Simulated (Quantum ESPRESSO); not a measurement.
# BaF2 (Frankdicksonite): functionals and potentials for phonons, part 3 of 5

Aim: how far do the phonons of BaF2 (Frankdicksonite) hang on the functional and the potentials?

Quantum ESPRESSO 7.5; DFT LDA, scalar-relativistic, plane waves, PseudoDojo norm-conserving pseudopotentials.

So far, mean static dielectric tensor (ions relaxed, fixed cell): step 6 (zone-centre analysis) 7.43.

## (8) Relaxation, PBE, PseudoDojo NC

Each level has its own equilibrium cell, and frequencies belong to that cell.

The potential files change with the level, under the same file names as before.

This step: DFT PBE, scalar-relativistic, plane waves, PseudoDojo norm-conserving pseudopotentials (Quantum ESPRESSO 7.5).

File relax.in:

```
&control
   calculation = 'vc-relax'
   prefix = 'x'
   outdir = './tmp'
   pseudo_dir = './pseudo'
   tprnfor = .true.
   tstress = .true.
   forc_conv_thr = 2.0d-05
   etot_conv_thr = 1.0d-07
   nstep = 40
/
&system
   ibrav = 0
   nat = 3
   ntyp = 2
   ecutwfc = 101
   occupations = 'fixed'
   nbnd = 14
/
&electrons
   conv_thr = 1.0d-11
   mixing_beta = 0.7
   electron_maxstep = 100
/
&ions
/
&cell
   press_conv_thr = 0.2
/
ATOMIC_SPECIES
 Ba    137.3270  Ba.upf
 F      18.9984  F.upf
CELL_PARAMETERS angstrom
     0.000000000    3.029968066    3.029968066
     3.029968066    0.000000000    3.029968066
     3.029968066    3.029968066    0.000000000
ATOMIC_POSITIONS crystal
 Ba     0.000000000   0.000000000   0.000000000
 F      0.250000000   0.250000000   0.250000000
 F      0.750000000   0.750000000   0.750000000
K_POINTS automatic
 6 6 6 0 0 0
```

Started as:

```bash
> OMP_NUM_THREADS=1 mpirun -n 4 pw.x -nk 4 -in relax.in > relax.out
```

What it wrote:

```text
[banners, grids, parts of the stress and lines that vanish by symmetry left out]
[banner, memory and clock lines left out]
Program PWSCF v.7.5

[...]
kinetic-energy cutoff     =     101.0000  Ry
     charge density cutoff     =     404.0000  Ry
     scf convergence threshold =      1.0E-11
[...]
energy convergence thresh.=      1.0E-07
     force convergence thresh. =      2.0E-05
     press convergence thresh. =      2.0E-01
     Exchange-correlation= PBE
                           (   1   4   3   4   0   0   0)
[...]
48 Sym. Ops., with inversion, found
[...]
number of k points=    16
[...]
End of self-consistent calculation
[...]
highest occupied, lowest unoccupied level (ev):     3.8553   11.0024
!    total energy              =    -155.30772350 Ry
[...]
convergence has been achieved in  13 iterations
[...]
charge density cutoff     =     404.0000  Ry
     scf convergence threshold =      1.0E-13
[...]
press convergence thresh. =      2.0E-01
     Exchange-correlation= PBE
                           (   1   4   3   4   0   0   0)
[...]
48 Sym. Ops., with inversion, found
[...]
number of k points=    16
[...]
End of self-consistent calculation
[...]
highest occupied, lowest unoccupied level (ev):     2.9363    9.6321
!    total energy              =    -155.31559677 Ry
[...]
convergence has been achieved in  16 iterations
[...]
atom    1 type  1   force =     0.00000000   -0.00000000   -0.00000000
     atom    2 type  2   force =     0.00000000    0.00000000   -0.00000000
     atom    3 type  2   force =     0.00000000    0.00000000    0.00000000
     Total force =     0.000000     Total SCF correction =     0.000000
[...]
total   stress  (Ry/bohr**3)                   (kbar)     P=        0.02
[...]
XML data file, charge density, pseudopotentials, collected wavefunctions
```

It took 95 s on 4 MPI ranks of Intel Xeon at 2.70GHz, shared host.

Step by step:

```
step  energy less that of the first step (eV)  largest force (eV/Å)  pressure (GPa)  volume (Å³)
   1                                   0.0000                0.0000            6.60        55.63
   2                                  -0.0622                0.0000            4.00        57.53
   3                                  -0.0988                0.0000            1.58        59.66
   4                                  -0.1067                0.0000            0.17        61.14
   5                                  -0.1068                0.0000            0.01        61.32
   6                                  -0.1068                0.0000            0.00        61.33
   7                                  -0.1071                0.0000            0.00        61.33
```

```csv
"conventional cell, symmetrised",before,after,change
a (Å),6.060,6.260,+3.3 %
b (Å),6.060,6.260,+3.3 %
c (Å),6.060,6.260,+3.3 %
volume (Å³/atom),18.54,20.44,+10.2 %
```

The relaxed structure:

```cif
data_structure
_symmetry_space_group_name_H-M 'P 1'
_symmetry_Int_Tables_number 1
_cell_length_a 4.4265
_cell_length_b 4.4265
_cell_length_c 4.4265
_cell_angle_alpha 60.000
_cell_angle_beta 60.000
_cell_angle_gamma 60.000
_cell_volume 61.33
loop_
_atom_site_label
_atom_site_type_symbol
_atom_site_fract_x
_atom_site_fract_y
_atom_site_fract_z
_atom_site_occupancy
Ba1 Ba 0.00000 0.00000 0.00000 1
F2 F 0.25000 0.25000 0.25000 1
F3 F 0.75000 0.75000 0.75000 1
```

Numbers from this step:

```
volume per atom   : 20.44 Å³
pressure          : 0.002 GPa
gap on the k-mesh : 6.696 eV
```

The volume changes by +10.2 % from the cell with which this run began.

## (9) Ground state, PBE, PseudoDojo NC

File scf.in:

```
&control
   calculation = 'scf'
   prefix = 'x'
   outdir = './tmp'
   pseudo_dir = './pseudo'
   tprnfor = .true.
   tstress = .true.
/
&system
   ibrav = 0
   nat = 3
   ntyp = 2
   ecutwfc = 84.0
   occupations = 'fixed'
   nbnd = 14
/
&electrons
   conv_thr = 1.0d-12
   mixing_beta = 0.7
   electron_maxstep = 100
/
ATOMIC_SPECIES
 Ba    137.3270  Ba.upf
 F      18.9984  F.upf
CELL_PARAMETERS angstrom
     0.000000000    3.130014476    3.130014476
     3.130014476    0.000000000    3.130014476
     3.130014476    3.130014476    0.000000000
ATOMIC_POSITIONS crystal
 Ba     0.000000000   0.000000000   0.000000000
 F      0.250000000   0.250000000   0.250000000
 F      0.750000000   0.750000000   0.750000000
K_POINTS automatic
 6 6 6 0 0 0
```

Started as:

```bash
> OMP_NUM_THREADS=1 mpirun -n 4 pw.x -nk 4 -in scf.in > scf.out
```

What it wrote:

```text
[banners, grids, parts of the stress and lines that vanish by symmetry left out]
[banner, memory and clock lines left out]
Program PWSCF v.7.5

[...]
kinetic-energy cutoff     =      84.0000  Ry
     charge density cutoff     =     336.0000  Ry
     scf convergence threshold =      1.0E-12
[...]
Exchange-correlation= PBE
                           (   1   4   3   4   0   0   0)
[...]
48 Sym. Ops., with inversion, found
[...]
number of k points=    16
[...]
End of self-consistent calculation
[...]
highest occupied, lowest unoccupied level (ev):     2.9363    9.6321
!    total energy              =    -155.31555449 Ry
[...]
convergence has been achieved in  12 iterations
[...]
atom    1 type  1   force =     0.00000000    0.00000000    0.00000000
     atom    2 type  2   force =     0.00000000   -0.00000000    0.00000000
     atom    3 type  2   force =     0.00000000   -0.00000000   -0.00000000
     Total force =     0.000000     Total SCF correction =     0.000000
[...]
total   stress  (Ry/bohr**3)                   (kbar)     P=       -0.01
[...]
XML data file, charge density, pseudopotentials, collected wavefunctions
```

The job ended after 15 s (4 MPI ranks; 60 s of CPU time).

Numbers from this step:

| Property | Result |
| --- | --- |
| pressure | -0.001 GPa |

## (10) Zone-centre response, PBE, PseudoDojo NC

It starts from a fresh copy of the ground state of step 9.

File ph.in:

```
phonons
&inputph
   prefix = 'x'
   outdir = './tmp'
   fildyn = 'g.dyn'
   tr2_ph = 1.0d-18
   epsil = .true.
/
0.000000000000 0.000000000000 0.000000000000
```

Started as:

```bash
> OMP_NUM_THREADS=1 mpirun -n 4 ph.x -nk 4 -in ph.in > ph.out
```

What it wrote:

```text
[banners, grids, parts of the stress and lines that vanish by symmetry left out]
[banner, memory and clock lines left out]
Program PHONON v.7.5

[...]
Exchange-correlation= PBE
                           (   1   4   3   4   0   0   0)
[...]
kinetic-energy cut-off    =      84.0000  Ry
     charge density cut-off    =     336.0000  Ry
     convergence threshold     =      1.0E-18
[...]
Exchange-correlation= PBE
                           (   1   4   3   4   0   0   0)
[...]
q = (   0.0000000   0.0000000   0.0000000 )
     49 Sym.Ops. (with q -> -q+G )
     G cutoff =  595.5250  (  43143 G-vectors)     FFT grid: ( 50, 50, 50)
     number of k points=    16
[...]
Mode symmetry, O_h (m-3m)  point group:
[...]
Dielectric constant
[...]
End of electric fields calculation
          Dielectric constant in cartesian axis
          (       2.321557334       0.000000000       0.000000000 )
[...]
Effective charges Sum: Mean:       -0.00036
[...]
Effective charges (d Force / dE) in cartesian axis with asr applied:
           atom    1  Ba    Mean Z*:        2.56917
[...]
atom    2  F     Mean Z*:       -1.28458
[...]
atom    3  F     Mean Z*:       -1.28458
[...]
q = (    0.000000000   0.000000000   0.000000000 )
[...]
freq (    1) =      -0.054300 [THz] =      -1.811263 [cm-1]
     freq (    2) =      -0.054300 [THz] =      -1.811263 [cm-1]
     freq (    3) =      -0.054300 [THz] =      -1.811263 [cm-1]
     freq (    4) =       4.987391 [THz] =     166.361440 [cm-1]
     freq (    5) =       4.987391 [THz] =     166.361440 [cm-1]
     freq (    6) =       4.987391 [THz] =     166.361440 [cm-1]
     freq (    7) =       6.977675 [THz] =     232.750182 [cm-1]
     freq (    8) =       6.977675 [THz] =     232.750182 [cm-1]
     freq (    9) =       6.977675 [THz] =     232.750182 [cm-1]
[...]
Mode symmetry, O_h (m-3m)  point group:
     freq (   1-   3) =         -1.8  [cm-1]   --> T_1u G_15  G_4- I
     freq (   4-   6) =        166.4  [cm-1]   --> T_1u G_15  G_4- I
     freq (   7-   9) =        232.8  [cm-1]   --> T_2g G_25' G_5+ R
```

It took 4.4 min on 4 MPI ranks.

Numbers from this step:

* miss of the charge sum rule: 3.50e-4 e
* largest acoustic frequency at the zone centre before the sum rule: -1.81 cm⁻¹
* highest optical zone-centre mode (no LO-TO term): 232.8 cm⁻¹
* lowest optical zone-centre mode: 166.4 cm⁻¹
* mean high-frequency dielectric constant: 2.322
* largest Born charge in size (third of the trace): 2.569 e

Born charge (rows field, columns displacement), before the sum rule (e), principal values of the symmetric part by kind of site:

```
atom  atoms with these values    low  middle   high   mean
 Ba1                        1   2.57    2.57   2.57   2.57
  F2                        2  -1.28   -1.28  -1.28  -1.28
```

In full for Ba1:

```
2.57 0.00 0.00
0.00 2.57 0.00
0.00 0.00 2.57
```

The acoustic modes at Γ come out as far as 1.8 cm⁻¹ from zero, where they should vanish, a small numerical error; the Born charges miss their sum rule by 3.5e-4 e, which is good.

## (11) Modes with the sum rule, PBE, PseudoDojo NC

File dynmat.in:

```
&input
   fildyn = 'g.dyn'
   asr = 'simple'
   fileig = 'dynmat.eig'
   lperm = .true.
/
```

Started as:

```bash
> dynmat.x -in dynmat.in > dynmat.out
```

What it wrote:

```text
[banners, grids, parts of the stress and lines that vanish by symmetry left out]
[banner, memory and clock lines left out]
Program DYNMAT v.7.5

     Reading Dynamical Matrix from file g.dyn
     ...Force constants read
     ...epsilon and Z* read
     A direction for q was not specified:TO-LO splitting will be absent

     Polarizability (A^3 units)
     multiply by 0.694194 for Clausius-Mossotti correction
         6.449784    0.000000    0.000000
         0.000000    6.449784    0.000000
[...]
IR activities are in (D/A)^2/amu units

# mode   [cm-1]    [THz]      IR
    1     -0.00   -0.0000    0.0000
    2      0.00    0.0000    0.0000
[...]
8    232.77    6.9783    0.0000
    9    232.77    6.9783    0.0000

Electronic dielectric permittivity tensor (relative, adimensional)
[...]
... with zone-center polar mode contributions
[...]
-0.000000    8.748977    0.000000
        -0.000000    0.000000    8.748977

[end of the log left out, with the tail of the file of modes that dynmat.x writes under the same name]
```

The job ended after 0.73 s (1 thread).

Numbers from this step:

- mean static dielectric constant: 8.749

Unit eigenvectors of the mass-weighted matrix after the sum rule; no LO-TO term. The modes at Γ (shares of kinetic energy by element, %):

```
mode  frequency (cm⁻¹)  symmetry  Ba %  F %
   1               0.0  acoustic    78   22
   2               0.0  acoustic    78   22
   3               0.0  acoustic    78   22
   4             166.4       T1u    22   78
   5             166.4       T1u    22   78
   6             166.4       T1u    22   78
   7             232.8       T2g     0  100
   8             232.8       T2g     0  100
   9             232.8       T2g     0  100
```

Displacements in mode 4 (166.4 cm⁻¹), the largest set to 1:
```
Ba1 -0.05 -0.02 -0.28
F2   0.17  0.06  1.00
F3   0.17  0.06  1.00
```

Displacements in mode 9 (232.8 cm⁻¹), the largest set to 1:
```
Ba1  0.00  0.00  0.00
F2   0.00  0.00  1.00
F3   0.00  0.00 -1.00
```

With PBE and PseudoDojo NC the highest optical mode lies at 233 cm⁻¹, -10.0 % from the first level, in a cell 10.2 % larger.

## (12) Check by a frozen phonon, PBE, PseudoDojo NC

The atoms are moved along one mode, by 0.015 Å at most in any Cartesian component, and the restoring forces give its frequency without the response code: a check of the response kernel of this functional.

File frozen.in:

```
&control
   calculation = 'scf'
   prefix = 'x'
   outdir = './tmp'
   pseudo_dir = './pseudo'
   tprnfor = .true.
/
&system
   ibrav = 0
   nat = 3
   ntyp = 2
   ecutwfc = 84.0
   occupations = 'fixed'
   nbnd = 14
/
&electrons
   conv_thr = 1.0d-11
   mixing_beta = 0.7
   electron_maxstep = 100
/
ATOMIC_SPECIES
 Ba    137.3270  Ba.upf
 F      18.9984  F.upf
CELL_PARAMETERS angstrom
     0.000000000    3.130014476    3.130014476
     3.130014476    0.000000000    3.130014476
     3.130014476    3.130014476    0.000000000
ATOMIC_POSITIONS crystal
 Ba     0.000000000   0.000000000   0.000000000
 F      0.252396155   0.252396155   0.247603845
 F      0.747603845   0.747603845   0.752396155
K_POINTS automatic
 6 6 6 0 0 0
```

Started as:

```bash
> OMP_NUM_THREADS=1 mpirun -n 4 pw.x -nk 4 -in frozen.in > frozen.out
```

What it wrote:

```text
[banners, grids, parts of the stress and lines that vanish by symmetry left out]
[banner, memory and clock lines left out]
Program PWSCF v.7.5

     Message from routine setup:
     using ibrav=0 with symmetry is DISCOURAGED, use correct ibrav instead

     G-vector sticks info

     bravais-lattice index     =            0
     lattice parameter (alat)  =       8.3649  a.u.
     unit-cell volume          =     413.8716 (a.u.)^3
     number of atoms/cell      =            3
     number of atomic types    =            2
     number of electrons       =        24.00
     number of Kohn-Sham states=           14
     kinetic-energy cutoff     =      84.0000  Ry
     charge density cutoff     =     336.0000  Ry
     scf convergence threshold =      1.0E-11
     mixing beta               =       0.7000
     number of iterations used =            8  plain     mixing
     Exchange-correlation= PBE
                           (   1   4   3   4   0   0   0)

     celldm(1)=   8.364890  celldm(2)=   0.000000  celldm(3)=   0.000000
     celldm(4)=   0.000000  celldm(5)=   0.000000  celldm(6)=   0.000000

     crystal axes: (cart. coord. in units of alat)
               a(1) = (   0.000000   0.707107   0.707107 )
               a(2) = (   0.707107   0.000000   0.707107 )
               a(3) = (   0.707107   0.707107   0.000000 )

     reciprocal axes: (cart. coord. in units 2 pi/alat)
               b(1) = ( -0.707107  0.707107  0.707107 )
               b(2) = (  0.707107 -0.707107  0.707107 )
               b(3) = (  0.707107  0.707107 -0.707107 )

     PseudoPot. # 1 for Ba read from file:
     ./pseudo/Ba.upf
     Pseudo is Norm-conserving + core correction, Zval = 10.0
     Using radial grid of 1958 points,  6 beta functions with:
                l(1) =   0
                l(2) =   0
                l(3) =   1
                l(4) =   1
                l(5) =   2
                l(6) =   2

     PseudoPot. # 2 for F  read from file:
     ./pseudo/F.upf
     Pseudo is Norm-conserving + core correction, Zval =  7.0
     Using radial grid of  832 points,  5 beta functions with:
                l(1) =   0
                l(2) =   0
                l(3) =   1
                l(4) =   1
                l(5) =   2

     atomic species   valence    mass     pseudopotential
     Ba               10.00   137.32700     Ba( 1.00)
     F                 7.00    18.99840     F ( 1.00)

      8 Sym. Ops., with inversion, found

   Cartesian axes

     site n.     atom                  positions (alat units)
         1        Ba     tau(   1) = (   0.0000000   0.0000000   0.0000000  )
         2        F      tau(   2) = (   0.3535534   0.3535534   0.3569421  )
         3        F      tau(   3) = (   1.0606602   1.0606602   1.0572715  )

     number of k points=    46
                       cart. coord. in units 2pi/alat
        k(    1) = (   0.0000000   0.0000000   0.0000000), wk =   0.0092593
        k(    2) = (   0.1178511   0.1178511  -0.1178511), wk =   0.0370370
        k(    3) = (   0.2357023   0.2357023  -0.2357023), wk =   0.0370370
        [... further k-points left out ...]

     Dense  grid:    43143 G-vectors     FFT dimensions: (  50,  50,  50)

     Initial potential from superposition of free atoms

     starting charge      23.9834, renormalised to      24.0000
     Starting wfcs are   13 randomized atomic wfcs +    1 random wfcs

     per-process dynamical memory:    45.7 Mb

     Self-consistent Calculation

     iteration #  1     ecut=    84.00 Ry     beta= 0.70
     Davidson diagonalization with overlap
     ethr =  1.00E-02,  avg # of iterations =  4.7

     total energy              =    -155.12119004 Ry
     estimated scf accuracy    <       0.43002609 Ry

     iteration #  2     ecut=    84.00 Ry     beta= 0.70
     Davidson diagonalization with overlap
     ethr =  1.79E-03,  avg # of iterations =  3.0

     total energy              =    -155.21821010 Ry
     estimated scf accuracy    <       0.46858595 Ry

     iteration #  3     ecut=    84.00 Ry     beta= 0.70
     Davidson diagonalization with overlap
     ethr =  1.79E-03,  avg # of iterations =  2.0

     total energy              =    -155.31478047 Ry
     estimated scf accuracy    <       0.00280433 Ry

     iteration #  4     ecut=    84.00 Ry     beta= 0.70
     Davidson diagonalization with overlap
     ethr =  1.17E-05,  avg # of iterations =  6.5

     total energy              =    -155.31524898 Ry
     estimated scf accuracy    <       0.00133799 Ry

     iteration #  5     ecut=    84.00 Ry     beta= 0.70
     Davidson diagonalization with overlap
     ethr =  5.57E-06,  avg # of iterations =  2.0

     total energy              =    -155.31548561 Ry
     estimated scf accuracy    <       0.00000743 Ry

     iteration #  6     ecut=    84.00 Ry     beta= 0.70
     Davidson diagonalization with overlap
     ethr =  3.09E-08,  avg # of iterations =  5.2

     total energy              =    -155.31548879 Ry
     estimated scf accuracy    <       0.00005276 Ry

     iteration #  7     ecut=    84.00 Ry     beta= 0.70
     Davidson diagonalization with overlap
     ethr =  3.09E-08,  avg # of iterations =  2.9

     total energy              =    -155.31549083 Ry
     estimated scf accuracy    <       0.00000610 Ry

     iteration #  8     ecut=    84.00 Ry     beta= 0.70
     Davidson diagonalization with overlap
     ethr =  2.54E-08,  avg # of iterations =  2.0

     total energy              =    -155.31549184 Ry
     estimated scf accuracy    <       0.00000011 Ry

     iteration #  9     ecut=    84.00 Ry     beta= 0.70
     Davidson diagonalization with overlap
     ethr =  4.60E-10,  avg # of iterations =  3.4

     total energy              =    -155.31549188 Ry
     estimated scf accuracy    <          1.5E-10 Ry

     iteration # 10     ecut=    84.00 Ry     beta= 0.70
     Davidson diagonalization with overlap
     ethr =  6.45E-13,  avg # of iterations =  4.3

     total energy              =    -155.31549188 Ry
     estimated scf accuracy    <          1.1E-09 Ry

     iteration # 11     ecut=    84.00 Ry     beta= 0.70
     Davidson diagonalization with overlap
     ethr =  6.45E-13,  avg # of iterations =  3.0

     total energy              =    -155.31549188 Ry
     estimated scf accuracy    <          5.0E-11 Ry

     iteration # 12     ecut=    84.00 Ry     beta= 0.70
     Davidson diagonalization with overlap
     ethr =  2.10E-13,  avg # of iterations =  2.0

     End of self-consistent calculation

          k = 0.0000 0.0000 0.0000 (  5329 PWs)   bands (ev):

   -20.1906 -15.8761 -15.8603  -5.0549  -5.0524  -5.0505   1.5445   1.5558
     1.5684   2.8636   2.8787   2.8925   9.6314  12.0778

          k = 0.1179 0.1179-0.1179 (  5354 PWs)   bands (ev):

   -20.1491 -15.9160 -15.8953  -5.0960  -5.0914  -5.0871   1.6497   1.6592
     1.8176   2.7013   2.8408   2.8574  10.2168  12.0644

     [... levels at further k-points left out ...]

     highest occupied, lowest unoccupied level (ev):     2.9384    9.6314

!    total energy              =    -155.31549188 Ry
     estimated scf accuracy    <          4.5E-13 Ry

     The total energy is the sum of the following terms:
     one-electron contribution =     -57.41041274 Ry
     hartree contribution      =      42.52315924 Ry
     xc contribution           =     -35.68322872 Ry
     ewald contribution        =    -104.74500966 Ry

     convergence has been achieved in  12 iterations

     Forces acting on atoms (cartesian axes, Ry/au):

     atom    1 type  1   force =     0.00000000    0.00000000    0.00000000
     atom    2 type  2   force =     0.00000000   -0.00000000   -0.00220934
     atom    3 type  2   force =    -0.00000000    0.00000000    0.00220934

     Total force =     0.003124     Total SCF correction =     0.000000

     XML data file, charge density, pseudopotentials, collected wavefunctions
```

Run time: 25 s. Hardware: 4 MPI ranks.

This step gave:

* gap on the k-mesh: 6.693 eV
* frequency from the forces: 232.8 cm⁻¹
* frequency from linear response: 232.8 cm⁻¹

The forces give 232.8 cm⁻¹ against 232.8 cm⁻¹ from linear response after the sum rule.

(Continued in part 4 of 5.)

[Host names and launcher messages were left out of these logs when they were recorded.]

[Logs are printed without paths, hosts, clocks, repeated set-up lines and the standing remarks that a program may print on its own settings, such as how far it seeks lower states.]

[Hosts, paths, dates, database ids (printed as entryN), source tags and the programs' standing remarks are cut or masked in the printed files.]
